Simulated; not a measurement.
# Preparing AlGaN2 (P3m1) as a host crystal

Aim: the runs on the perfect crystal AlGaN2 (P3m1) that a defect calculation needs first.

Calculated with an electronic-structure code; plane-wave PAW DFT, PBEsol; relaxation of the host's cell and atoms; PAW set soft_1, in the first sound run; inputs show where later runs differ.

## 1. Set-up

Symmetry: P3m1, No. 156, trigonal system. The conventional cell has a = 3.145 Å, b = 3.145 Å, c = 5.097 Å, α = 90.00°, β = 90.00°, γ = 120.00°. Nearest to Al lie 4 N at 1.89 to 1.90 Å. Nearest to Ga lie 4 N at 1.93 to 1.96 Å. N has 3 Al at 1.90 Å and 1 Ga at 1.96 Å nearest. Nearest to N lie 1 Al at 1.89 Å and 3 Ga at 1.93 Å. Farther neighbours and most contacts between anions are not listed.

## 2. Host cell relaxation

Cell and atoms are relaxed together, until forces and stress fall under their thresholds.

Contents of cell/input.yaml:

```yaml
crystal:
  lattice:
    - [3.1452826, 0.0, 0.0]
    - [-1.5726413, 2.7238947, 0.0]
    - [0.0, 0.0, 5.0968937]
  atoms:
    - { symbol: Al, position: [0.0, 0.0, 0.99926377] }
    - { symbol: Ga, position: [0.66666667, 0.33333333, 0.49717421] }
    - { symbol: "N", position: [0.66666667, 0.33333333, 0.11180364] }
    - { symbol: "N", position: [0.0, 0.0, 0.62815839] }
basis:
  ecutwfc: 420
  xc_grid: 2
hamiltonian:
  xc: pbesol
  pseudopotentials: { kind: paw, paw: { folder: soft_1 }, xc_functional: pbe }
kpoints:
  mp_grid: { grid: [10, 10, 6] }
scf:
  occupations: { method: fixed }
  max_iter: 100
relax:
  f_tol: 0.005
  max_steps: 60
  cell: {}
output:
  forces: true
  stress: true
checkpoint:
  write: "../cell.run"
  compress: false
  write_wavefunctions: false
  write_every: 100000
```

Launch:

```console
$ dft run input.yaml --threads 4 --pin off --max-ram 15073MiB --backend cpu --events-out ev --progress --plain --runs-dir out
```

Numbers of over 12 decimals in the logs are rounded to 6 here.

What it wrote:

```text
[... repeated set-up lines and file paths are left out, and long positions are rounded to six places ...]
Engine: dft, x86_64-unknown-linux-gnu
Pseudopotentials: kind: paw
Pseudopotential: Al, paw, valence charge 3, recommended cutoff 420 eV (normal), soft_1/Al.paw
Pseudopotential: Ga, paw, valence charge 13, recommended cutoff 420 eV (normal), soft_1/Ga.paw
Pseudopotential: N, paw, valence charge 5, recommended cutoff 420 eV (normal), soft_1/N.paw
Functional definition: PBEsol
  exchange = pbesol_x
  correlation = pbesol_c
Crystal: 4 atoms, lattice volume = 43.667 Å³
Basis set: ecut = 420 eV, 845 PW (Γ), exchange–correlation on 48×48×72 points (8 copies of the dense FFT grid, shifted against one another)
Bands: 17, of which v1, the nominal top of the filled ones, is band 13 counted from 1 (12 counted from 0)
Symmetry: 6 space group operations
Space group: P3m1 (ITA 156), of the structure as read, at distance tolerance 3.5e-5 Å
k-points: 72 of 600 (time reversal used)
Non-local potential: Al, projectors of the file, l = 0: 2, l = 1: 2, l = 2: 1
Non-local potential: Ga, projectors of the file, l = 0: 2, l = 1: 2, l = 2: 3, l = 3: 1
Non-local potential: N, projectors of the file, l = 0: 2, l = 1: 2, l = 2: 1
PAW form: soft (Blöchl's): semilocal exchange-correlation on the pseudo side does not see the compensation charge
PAW frozen core: Al, regenerated for the run's functional, and the local potential with it (the file was generated under x = pbe(κ = 0.804, μ = 0.219515), c = pbe(β = 0.066725))
PAW frozen core: Ga, regenerated for the run's functional, and the local potential with it (the file was generated under x = pbe(κ = 0.804, μ = 0.219515), c = pbe(β = 0.066725))
PAW frozen core: N, regenerated for the run's functional, and the local potential with it (the file was generated under x = pbe(κ = 0.804, μ = 0.219515), c = pbe(β = 0.066725))
PAW one-centre angular grid: Al, 110 points (default); XC on 64 Gauss nodes
PAW one-centre angular grid: Ga, 590 points (default); XC on 64 Gauss nodes
PAW one-centre angular grid: N, 110 points (default); XC on 64 Gauss nodes
Initial density: superposition of atomic densities (chi_scale 0.1, normalization cell, long waves kept (reshape's long-wave potential 0.13 eV rms))
Initial wavefunctions: pseudopotential atomic-orbital guess
Functional: x = pbesol(κ = 0.804, μ = 0.123457), c = pbesol(β = 0.046)
SCF iter   1: F=—  HF=-5030.640752 eV  |F-HF|=—  |Δ(HF+E_count)|=         —  Δρ=1.19e-1  dr2=6.02e0  ethr=3.10e-3  ⟨swp⟩=4.2  Hψ=5057  notcnv=0  defer=62
preconditioner: auto → none  [insulator: Δε(μ)=3.792 eV  Ē_g=16.421 eV  n_scr=10 (ndim 8)  ℏωp=28.7 eV  f_vac=0.000  ε∞_Penn≈4.0]
SCF iter   2: F=—  HF=-5029.084124 eV  |F-HF|=—  |Δ(HF+E_count)|=    1.56e0  Δρ=6.33e-2  dr2=1.02e0  ethr=3.10e-3  ⟨swp⟩=2.9  Hψ=3140  notcnv=0  defer=138
SCF iter   3: F=—  HF=-5028.809644 eV  |F-HF|=—  |Δ(HF+E_count)|=   2.74e-1  Δρ=2.07e-2  dr2=9.84e-2  ethr=3.10e-3  ⟨swp⟩=2.1  Hψ=2107  notcnv=0  defer=115
SCF iter   4: F=—  HF=-5028.789200 eV  |F-HF|=—  |Δ(HF+E_count)|=   2.04e-2  Δρ=6.77e-3  dr2=1.69e-2  ethr=3.78e-4  ⟨swp⟩=2.0  Hψ=2430  notcnv=0  defer=143
SCF iter   5: F=—  HF=-5028.781630 eV  |F-HF|=—  |Δ(HF+E_count)|=   7.57e-3  Δρ=7.12e-4  dr2=9.72e-5  ethr=6.49e-5  ⟨swp⟩=2.0  Hψ=2266  notcnv=0  defer=144
SCF iter   6: F=—  HF=-5028.781697 eV  |F-HF|=—  |Δ(HF+E_count)|=   6.66e-5  Δρ=4.17e-4  dr2=7.89e-5  ethr=3.74e-7  ⟨swp⟩=2.0  Hψ=2205  notcnv=0  defer=144
SCF iter   7: F=—  HF=-5028.781641 eV  |F-HF|=—  |Δ(HF+E_count)|=   5.54e-5  Δρ=1.56e-4  dr2=1.04e-5  ethr=3.03e-7  ⟨swp⟩=3.0  Hψ=2160  notcnv=0  defer=144
SCF iter   8: F=—  HF=-5028.781639 eV  |F-HF|=—  |Δ(HF+E_count)|=   1.85e-6  Δρ=4.20e-5  dr2=7.05e-7  ethr=4.00e-8  ⟨swp⟩=2.0  Hψ=1635  notcnv=0  defer=144
SCF iter   9: F=-5028.781639 eV  HF=-5028.781639 eV  |F-HF|=9.70e-9  |Δ(HF+E_count)|=   1.24e-7  Δρ=1.19e-5  dr2=2.82e-8  ethr=3.85e-10  ⟨swp⟩=4.0  Hψ=4281  notcnv=0
SCF 1 converged in 9 iterations: F = -5028.781639 eV  dr2 = 2.82e-8
  greatest PAW one-centre occupation: 0.996 electrons in one spin orbital (limit 2), on the Ga atom at site 1 (counted from 0), in its partial waves of l = 2
relax step   1: F+E_penalty+E_count = -5028.78163915 eV  Δ(F+E_penalty+E_count) = +0.000e0 eV  max|allowed force component| = 1.330e-1 eV/Å  Δτ_max = 0.0000 Å  P = +0.148 GPa  Ω = 43.667 Å³  (9 SCF iters, dr2 threshold 1.00e-7 eV, accepted)
[... the SCF cycles and remarks between the steps are left out from here to the last step ...]
relax step   2: F+E_penalty+E_count = -5028.78204791 eV  Δ(F+E_penalty+E_count) = -4.088e-4 eV  max|allowed force component| = 6.362e-2 eV/Å  Δτ_max = 0.0029 Å  P = +0.087 GPa  Ω = 43.681 Å³  energy of the carried Pulay correction = -2.440e-5 eV  (5 SCF iters, dr2 threshold 4.00e-7 eV, accepted)
relax step   3: F+E_penalty+E_count = -5028.78214072 eV  Δ(F+E_penalty+E_count) = -9.281e-5 eV  max|allowed force component| = 5.870e-3 eV/Å  Δτ_max = 0.0023 Å  P = +0.001 GPa  Ω = 43.699 Å³  energy of the carried Pulay correction = -5.868e-5 eV  (5 SCF iters, dr2 threshold 2.53e-7 eV, accepted)
relax step   4: F+E_penalty+E_count = -5028.78214119 eV  Δ(F+E_penalty+E_count) = -4.676e-7 eV  max|allowed force component| = 2.640e-3 eV/Å  Δτ_max = 0.0002 Å  P = -0.001 GPa  Ω = 43.700 Å³  energy of the carried Pulay correction = -5.939e-5 eV  (4 SCF iters, dr2 threshold 2.15e-9 eV, accepted)
Initial wavefunctions: pseudopotential atomic-orbital guess (no wavefunctions were taken with the density)
iter 1 solved again at ethr=6.32e-8 eV; its pass at ethr=3.10e-3 eV (dr2=1.64e-5 eV) is discarded
SCF iter   1: F=—  HF=-5028.782227 eV  |F-HF|=—  |Δ(HF+E_count)|=         —  Δρ=3.92e-6  dr2=1.77e-9  ethr=6.32e-8  ⟨swp⟩=3.0  Hψ=8762  notcnv=0  defer=143
eigensolver tolerance schedule: the retry pair's looser diagonalisation over-reported the residual by 9269.24 of it (diagonalisation noise at 0.23 of the residual, at the tolerance the schedule requests for it); [...]
SCF iter   2: F=—  HF=-5028.782183 eV  |F-HF|=—  |Δ(HF+E_count)|=   4.43e-5  Δρ=2.04e-6  dr2=4.68e-10  ethr=6.82e-12  ⟨swp⟩=3.0  Hψ=2470  notcnv=0  defer=8
SCF iter   3: F=—  HF=-5028.782183 eV  |F-HF|=—  |Δ(HF+E_count)|=  3.48e-10  Δρ=1.00e-6  dr2=1.17e-10  ethr=1.80e-12  ⟨swp⟩=2.1  Hψ=1571  notcnv=0  defer=8
SCF iter   4: F=—  HF=-5028.782183 eV  |F-HF|=—  |Δ(HF+E_count)|=  1.65e-10  Δρ=5.48e-7  dr2=1.65e-10  ethr=1.00e-12  ⟨swp⟩=4.6  Hψ=4356  notcnv=0
SCF iter   5: F=-5028.782183 eV  HF=-5028.782183 eV  |F-HF|=1.82e-12  |Δ(HF+E_count)|=  4.18e-11  Δρ=7.35e-8  dr2=1.25e-12  ethr=1.00e-12  ⟨swp⟩=3.0  Hψ=4516  notcnv=0
SCF 5 converged in 5 iterations: F = -5028.782183 eV  dr2 = 1.25e-12
relax step   5: F+E_penalty+E_count = -5028.78218269 eV  Δ(F+E_penalty+E_count) = -4.150e-5 eV  max|allowed force component| = 2.637e-3 eV/Å  Δτ_max = 0.0000 Å  P = +0.002 GPa  Ω = 43.700 Å³  stress off target by 1.35e-2 GPa  SCF on the basis re-selected at this cell (its energy is not comparable with the rows above)  (5 SCF iters)
basis re-selected at this cell: Δ(F+E_penalty+E_count) = -4.150e-5 eV, ΔP = +0.003 GPa vs the last step (what re-selecting the basis moved, of the pressure what is left beyond the Pulay correction that the steps carried, after the strain that the cell walked [...]
SCF converged after 5 iterations
Free energy (F): -5028.782183 eV
Harris-Foulkes:  -5028.782183 eV  (|F-HF|=1.82e-12)
Internal energy: -5028.782183 eV  (E = F + TS)
E sigma→0 (E₀):  -5028.782183 eV
Fermi energy:    8.405210 eV
--- Per-component energies (eV) ---
  E_band       = -1.149647
  E_kinetic    = 396.399115
  E_local      = -2011.158936  (includes V_loc(G=0)·N_el)
  E_nonlocal   = -8.888559
  E_hartree    = 1159.957572
  E_xc         = -219.302220
  E_vxc        = -237.172175  (∫ρ·V_xc dr)
  E_paw        = -2660.624401  (= ΣΔE_a)
  E_vpaw       = -460.245796  (= ΣTr[D̂ρ^β])
  E_aug_tail   = 0.001562  (compensation charges beyond the density's cutoff)
  E_ewald      = -1686.104632
  E_core_change = 0.938316  (= ΣΔE_core)
  E_smearing   = -0.000000  (= −TS)
  E_closure    = -0.000000  (closes the sum)
  Σ components = -5028.782183   (vs F -5028.782183, Δ=0.00e0)
--- Forces (eV/Å), atoms counted from 1 ---
  atom   1  Al     0.00000000    -0.00000000     0.00197572
  atom   2  Ga     0.00000000    -0.00000000     0.00221865
  atom   3  N      0.00000000     0.00000000    -0.00263637
  atom   4  N      0.00000000    -0.00000000    -0.00155430
  max |Σ_I F_I| component: 3.70e-6 eV/Å
--- Stress (GPa, compression-positive) ---
       -0.003423       0.000000      -0.000000
        0.000000      -0.003423       0.000000
        0.000000       0.000000       0.013475
  P = ⅓ Tr σ = 0.0022 GPa (0.022 kbar)
--- Relaxed structure (4 steps of the walk, 4 accepted, 1 SCFs on fresh bases) ---
  F+E_penalty+E_count = -5028.78218269 eV   max|allowed force component| = 2.637e-3 eV/Å   (the final SCF, on the basis selected at the relaxed cell)
  cell:  # Å, volume = 43.6998 Å³
    - [3.146606, 0, 0]
    - [-1.573303, 2.725041, 0]
    - [0, 0, 5.096408]
  atoms:
    - { symbol: Al, position: [-9.242766424097583e-18, -1.8485532641400013e-17, 0.999526] }
    - { symbol: Ga, position: [0.666667, 0.333333, 0.497206] }
    - { symbol: N, position: [0.666667, 0.333333, 0.112536] }
    - { symbol: N, position: [-9.287406871515223e-18, -1.8574813536235296e-17, 0.627132] }
```

It took 5 s on 4 threads of Intel Xeon Platinum 8375C at 2.90GHz (Ice Lake), shared host; peak memory 0.46 GiB.

The steps of the relaxation:

| step | energy less that of the first step (eV) | largest force component (eV/Å) | pressure (GPa) | volume (Å³) |
| --- | --- | --- | --- | --- |
| 1 | 0.0000 | 0.1330 | 0.15 | 43.67 |
| 2 | -0.0004 | 0.0636 | 0.09 | 43.68 |
| 3 | -0.0005 | 0.0059 | 0.00 | 43.70 |
| 4 | -0.0005 | 0.0026 | 0.00 | 43.70 |
| 5* | -0.0005 | 0.0026 | 0.00 | 43.70 |

Relaxation steps marked * repeat the geometry before them on a plane-wave basis chosen anew for their cell, so energy and pressure can jump there.

The run keeps the 6 symmetry operations that it works with, so distortions that break them were not tested.

| conventional cell, symmetrised | before | after | change |
| --- | --- | --- | --- |
| a (Å) | 3.145 | 3.147 | +0.0 % |
| b (Å) | 3.145 | 3.147 | +0.0 % |
| c (Å) | 5.097 | 5.096 | -0.0 % |
| volume (Å³/atom) | 10.92 | 10.92 | +0.1 % |

The relaxed structure:

```xyz
4
Lattice="3.1466 0.0000 0.0000 -1.5733 2.7250 0.0000 0.0000 0.0000 5.0964" Properties=species:S:1:pos:R:3 pbc="T T T"
Al    0.0000    0.0000    5.0940
Ga    1.5733    0.9083    2.5340
N     1.5733    0.9083    0.5735
N     0.0000    0.0000    3.1961
```

This step gave:

```yaml
pressure: 0.002209 GPa
```

The cell grew by 0.1 % in volume. From the first step to the last the energy fell by 0.001 eV, across changes of basis, and the largest move was 0.005 Å (N4).

## 3. Dielectric tensors of the host

The response to a uniform electric field gives the electronic dielectric tensor.

This step: plane-wave PAW DFPT, PBEsol; dielectric tensors, Born charges and zone-centre modes of the host; PAW set soft_1.

Contents of eps/input.yaml:

```yaml
crystal:
  lattice:
    - [3.1466060254, 0.0, 0.0]
    - [-1.5733030127, 2.7250407537, 0.0]
    - [0.0, 0.0, 5.0964076947]
  atoms:
    - { symbol: Al, position: [0.0, 0.0, 0.9995263695] }
    - { symbol: Ga, position: [0.6666666667, 0.3333333333, 0.4972055578] }
    - { symbol: "N", position: [0.6666666667, 0.3333333333, 0.1125363941] }
    - { symbol: "N", position: [0.0, 0.0, 0.6271316886] }
basis:
  ecutwfc: 420
hamiltonian:
  xc: pbesol
  pseudopotentials: { kind: paw, paw: { folder: soft_1 }, xc_functional: pbe }
kpoints:
  mp_grid: { grid: [9, 9, 5] }
scf:
  occupations: { method: fixed }
  max_iter: 100
phonons:
  method: dfpt
  dielectric: true
  rigid_motions: translations
```

What it wrote:

```text
[...]
Crystal: 4 atoms, lattice volume = 43.700 Å³
Basis set: ecut = 420 eV, 845 PW (Γ), exchange–correlation on 48×48×72 points (8 copies of the dense FFT grid, shifted against one another)
Bands: 17, of which v1, the nominal top of the filled ones, is band 13 counted from 1 (12 counted from 0)
Symmetry: 6 space group operations
k-points: 115 of 405 (irreducible under 2 space group operations, time reversal used)
[...]
SCF iter   1: F=—  HF=-5030.639811 eV  |F-HF|=—  |Δ(HF+E_count)|=         —  Δρ=1.19e-1  dr2=6.02e0  ethr=3.10e-3  ⟨swp⟩=4.2  Hψ=8117  notcnv=0  defer=102
[...]
SCF iter  11: F=-5028.782132 eV  HF=-5028.782132 eV  |F-HF|=8.19e-12  |Δ(HF+E_count)|=  1.13e-10  Δρ=2.55e-7  dr2=2.62e-11  ethr=1.00e-12  ⟨swp⟩=6.2  Hψ=10771  notcnv=0
SCF 1 converged in 11 iterations: F = -5028.782132 eV  dr2 = 2.62e-11
[...]
NSCF: frozen V_eff on 6 k-points
DFPT response loops at Γ: preconditioner auto → Resta (q_TF=auto, 2.502 Å⁻¹)  ε∞=4.6 (no band partly filled); β = 1.00, the filter's whole step (`scf.mixing.beta` (0.50) is not read by the response loops at its default; [...]
── the response to a field inside a basis, on 10×10×6 k-points: an SCF that follows is theirs, and a resumed run solves both again ──
Bands: 14, of which v1, the nominal top of the filled ones, is band 13 counted from 1 (12 counted from 0)
k-points: 165 of 600 (irreducible under 2 space group operations, time reversal used)
[...]
Eigensolver: Dense (165 Hₖ)
SCF iter   1: F=—  HF=-5028.781595 eV  |F-HF|=—  |Δ(HF+E_count)|=         —  Δρ=2.97e-4  dr2=9.63e-6  ethr=1.00e-1
[...]
SCF iter   4: F=-5028.781596 eV  HF=-5028.781596 eV  |F-HF|=1.86e-8  |Δ(HF+E_count)|=   1.01e-6  Δρ=9.02e-6  dr2=3.13e-8  ethr=6.23e-9
SCF 1 converged in 4 iterations: F = -5028.781596 eV  dr2 = 3.13e-8
[...]
WARN: field response: ε∞ stands inside a basis, on 10×10×6 points; [...]
SCF converged after 11 iterations
Free energy (F): -5028.782132 eV
[...]
Internal energy: -5028.782132 eV  (E = F + TS)
E sigma→0 (E₀):  -5028.782132 eV
Fermi energy:    8.405285 eV
[...]
--- Band table (eV; the first three rows and the last of 115) ---
[...]
[... further k-points left out ...]
--- Phonons (Γ-DFPT): 8 representative perturbations + reference, on 115 of 405 k-points (Σ response iterations 24) ---
  k mesh reduced under 2 symmetry operations, with k and −k counted as one. Each operation leaves every solved perturbation unchanged. A smaller set is not considered because the run solves the response to a homogeneous field
  ASR residual: 2.100e-4 → 0.000e0 eV/Å²; symmetrization residual: 1.187e-4 eV/Å²
  ASR residual per site (eV/Å²): 1.81e-5 1.89e-4 1.86e-4 2.10e-4
  Γ frequencies (cm⁻¹): 0.00 0.00 0.00 181.16 181.16 414.28 561.92 561.92 589.59 637.28 637.28 698.18
  ε∞ (high-frequency dielectric tensor):
        5.107981    -0.000000     0.000000
        0.000000     5.107981     0.000000
        0.000000     0.000000     5.278224
  ε⁰ (static dielectric tensor: ions relaxed, cell fixed):
        9.105001     0.000000    -0.000000
        0.000000     9.105001    -0.000000
       -0.000000    -0.000000    10.267788
  ε⁰ − ε∞ (ionic part):
        3.997021     0.000000    -0.000000
        0.000000     3.997021    -0.000000
       -0.000000    -0.000000     4.989564
  softest optical mode at Γ: 181.16 cm⁻¹; the repairs (sum rule, projections) moved no ω² at Γ by more than (5.63 cm⁻¹)²
  Born effective charges Z* (e; rows j = field, columns β = displacement):
    site 0:
         2.50921    0.00000    0.00000
         0.00000    2.50921   -0.00000
         0.00000    0.00000    2.82861
    site 1:
         2.61392    0.00000    0.00000
         0.00000    2.61392   -0.00000
         0.00000    0.00000    2.58540
    site 2:
        -2.47199   -0.00000    0.00000
        -0.00000   -2.47199   -0.00000
        -0.00000    0.00000   -2.72629
    site 3:
        -2.65115    0.00000    0.00000
         0.00000   -2.65115    0.00000
         0.00000   -0.00000   -2.68772
  Z* charge neutrality: 2.556e-3 e pre-enforcement
  solved inside a basis spanned on kpoints, on 10×10×6 k-points, its susceptibility summed on 14×14×8: ε∞ is read to err by 1.6e-2, Z* by 1.5e-2 e (field_mesh: kpoints solves on kpoints); Z* is corrected for what the basis lacks
  optical modes at Γ without the LO–TO term, one row a degenerate level:
      ω (cm⁻¹)  modes    IR ((D/Å)²/amu)
        181.16      2             0.0382
        414.28      1             2.6059
        561.92      2            26.2461
        589.59      1            29.4424
        637.28      2            32.2878
        698.18      1             1.1454
  optical modes at Γ + LO–TO along q̂ = [1.0000, 0.0000, 0.0000]:
      ω (cm⁻¹)  modes    IR ((D/Å)²/amu)
        181.16      1             0.0191
        181.43      1             0.0055
        414.28      1             2.6059
        561.92      1            13.1230
        589.59      1            29.4424
        591.14      1             0.6605
        637.28      1            16.1439
        698.18      1             1.1454
        807.56      1            28.6200
  optical modes at Γ + LO–TO along q̂ = [0.0000, 1.0000, 0.0000]:
      ω (cm⁻¹)  modes    IR ((D/Å)²/amu)
        181.16      1             0.0191
        181.43      1             0.0055
        414.28      1             2.6059
        561.92      1            13.1230
        589.59      1            29.4424
        591.14      1             0.6605
        637.28      1            16.1439
        698.18      1             1.1454
        807.56      1            28.6200
  optical modes at Γ + LO–TO along q̂ = [0.0000, 0.0000, 1.0000]:
      ω (cm⁻¹)  modes    IR ((D/Å)²/amu)
        181.16      2             0.0382
        425.06      1             0.3549
        561.92      2            26.2461
        637.28      2            32.2878
        691.62      1             0.7535
        809.09      1            32.0852
```

Elapsed: 36 s, on 4 threads; peak memory 0.98 GiB; 2.2 min of CPU time.

Reading the cycles: dr2 is the Hartree energy of the density residual (eV), the measure of convergence; HF is the Harris–Foulkes estimate of the energy, which meets the free energy F at convergence.

Electronic dielectric tensor:

```
5.11 0.00 0.00
0.00 5.11 0.00
0.00 0.00 5.28
```

Static dielectric tensor:

```
 9.11  0.00  0.00
 0.00  9.11  0.00
 0.00  0.00 10.27
```

The principal values of the electronic dielectric tensor are 5.11, 5.11 and 5.28. The principal values of the static dielectric tensor are 9.11, 9.11 and 10.27.

## 4. Primitive cell on a dense mesh

A dense mesh gives the host's converged energy, against which the supercell's sampling is tested.

This step: plane-wave PAW DFT, PBEsol; single point of the host's primitive cell on a dense mesh; PAW set soft_1.

dense/input.yaml, as its differences from eps/input.yaml of step 3:

```diff
@@ -12,2 +12,3 @@
   ecutwfc: 420
+  xc_grid: 2
 hamiltonian:
@@ -16,9 +17,5 @@
 kpoints:
-  mp_grid: { grid: [9, 9, 5] }
+  mp_grid: { grid: [10, 10, 6] }
 scf:
-  occupations: { method: fixed }
-  max_iter: 100
-phonons:
-  method: dfpt
-  dielectric: true
-  rigid_motions: translations
+  occupations: { method: fermi_dirac, width: 0.01 }
+  max_iter: 80
```

What it wrote:

```text
[...]
Crystal: 4 atoms, lattice volume = 43.700 Å³
Basis set: ecut = 420 eV, 845 PW (Γ), exchange–correlation on 48×48×72 points (8 copies of the dense FFT grid, shifted against one another)
Bands: 17, of which v1, the nominal top of the filled ones, is band 13 counted from 1 (12 counted from 0)
Symmetry: 6 space group operations
[...]
k-points: 72 of 600 (time reversal used)
[...]
SCF iter   1: F=—  HF=-5030.639751 eV  |F-HF|=—  |Δ(HF+E_count)|=         —  Δρ=1.19e-1  dr2=6.02e0  ethr=3.10e-3  ⟨swp⟩=5.4  Hψ=6043  notcnv=0
[...]
SCF iter   8: F=-5028.782183 eV  HF=-5028.782183 eV  |F-HF|=3.09e-9  |Δ(HF+E_count)|=   9.58e-8  Δρ=4.51e-6  dr2=8.02e-9  ethr=3.85e-10  ⟨swp⟩=2.9  Hψ=2953  notcnv=0
SCF 1 converged in 8 iterations: F = -5028.782183 eV  dr2 = 8.02e-9
[...]
SCF converged after 8 iterations
Free energy (F): -5028.782183 eV
[...]
Internal energy: -5028.782183 eV  (E = F + TS)
E sigma→0 (E₀):  -5028.782183 eV
Fermi energy:    9.817965 eV
[...]
```

Wall time 1.1 s (4 threads); peak memory 0.43 GiB; 3.8 s of CPU time.

(Continued in part 2 of 2.)

[Logs are printed without paths, hosts, clocks, repeated set-up lines and the standing remarks that a program may print on its own settings, such as how far it seeks lower states.]

[Hosts, paths, dates, database ids (printed as entryN), source tags and the programs' standing remarks are cut or masked in the printed files.]

[Runs of the host that timed out are not shown.]

[For some hosts the program warned that the k-mesh of the response run may be too coarse for force constants and the static dielectric constant; such warnings are not always shown.]
